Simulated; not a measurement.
In doubt: one-shot GW on d or f shells is unsure, so the values of those runs are not to be relied on.

Two G0W0 runs on GaCuSe2 (I-42d).

```xyz
8
Lattice="-2.8096 2.8096 5.5130 2.8096 -2.8096 5.5130 2.8096 2.8096 -5.5130" Properties=species:S:1:pos:R:3 pbc="T T T"
Ga    0.0000    0.0000    5.5130
Ga    2.8096    0.0000    2.7565
Cu    0.0000    0.0000    0.0000
Cu    0.0000    2.8096    2.7565
Se    1.4083    1.4048    1.3783
Se    1.4048    4.2108   -1.3783
Se    1.4013    1.4048    6.8913
Se    1.4048   -1.4013    4.1348
```

The cell and positions come from the Crystallography Open Database and are kept as given unless a step says otherwise.

The first (start PBE, 4×4×4 mesh, 443 empty bands, screening to 108 eV, PAW set soft_1 files; 1 × NVIDIA GB200 with 24 threads of Arm Neoverse V2, shared host) gave, on its mesh: starting gap 0.23 eV, G0W0 gap 0.77 eV, RPA ε∞ (mean) 75.82, 15 s.

Question: The second changes files from PAW set soft_1 to hard PAW. What does it give?

It gave: starting gap 0.23 eV, G0W0 gap 0.78 eV, RPA ε∞ (mean) 73.66, 35 s. The G0W0 gap moves by +0.01 eV, +0.003 eV from the start and +0.005 eV from the correction. Σc changes by −0.004 eV at the valence top and −0.003 eV at the conduction bottom, and Σx − Vxc between them by +0.004 eV.

Limits: not at the basis limit; mesh may overstate the screening; d shell near the gap, gap tends to lie low; no spin-orbit coupling; coarse k mesh.

[Paths, hosts, dates, memory and timing lines, banners, echoed tables and standing remarks are left out of the program output.]

[Logs are printed without paths, hosts, clocks, repeated set-up lines and the standing remarks that a program may print on its own settings, such as how far it seeks lower states.]

[Runs of the session that timed out or met a known fault of the program may be left out.]

[Cells called generated may have been cut or substituted from an entry of the Crystallography Open Database or the Materials Project.]

[Hosts, paths, dates, database ids (printed as entryN), source tags and the programs' standing remarks are cut or masked in the printed files.]
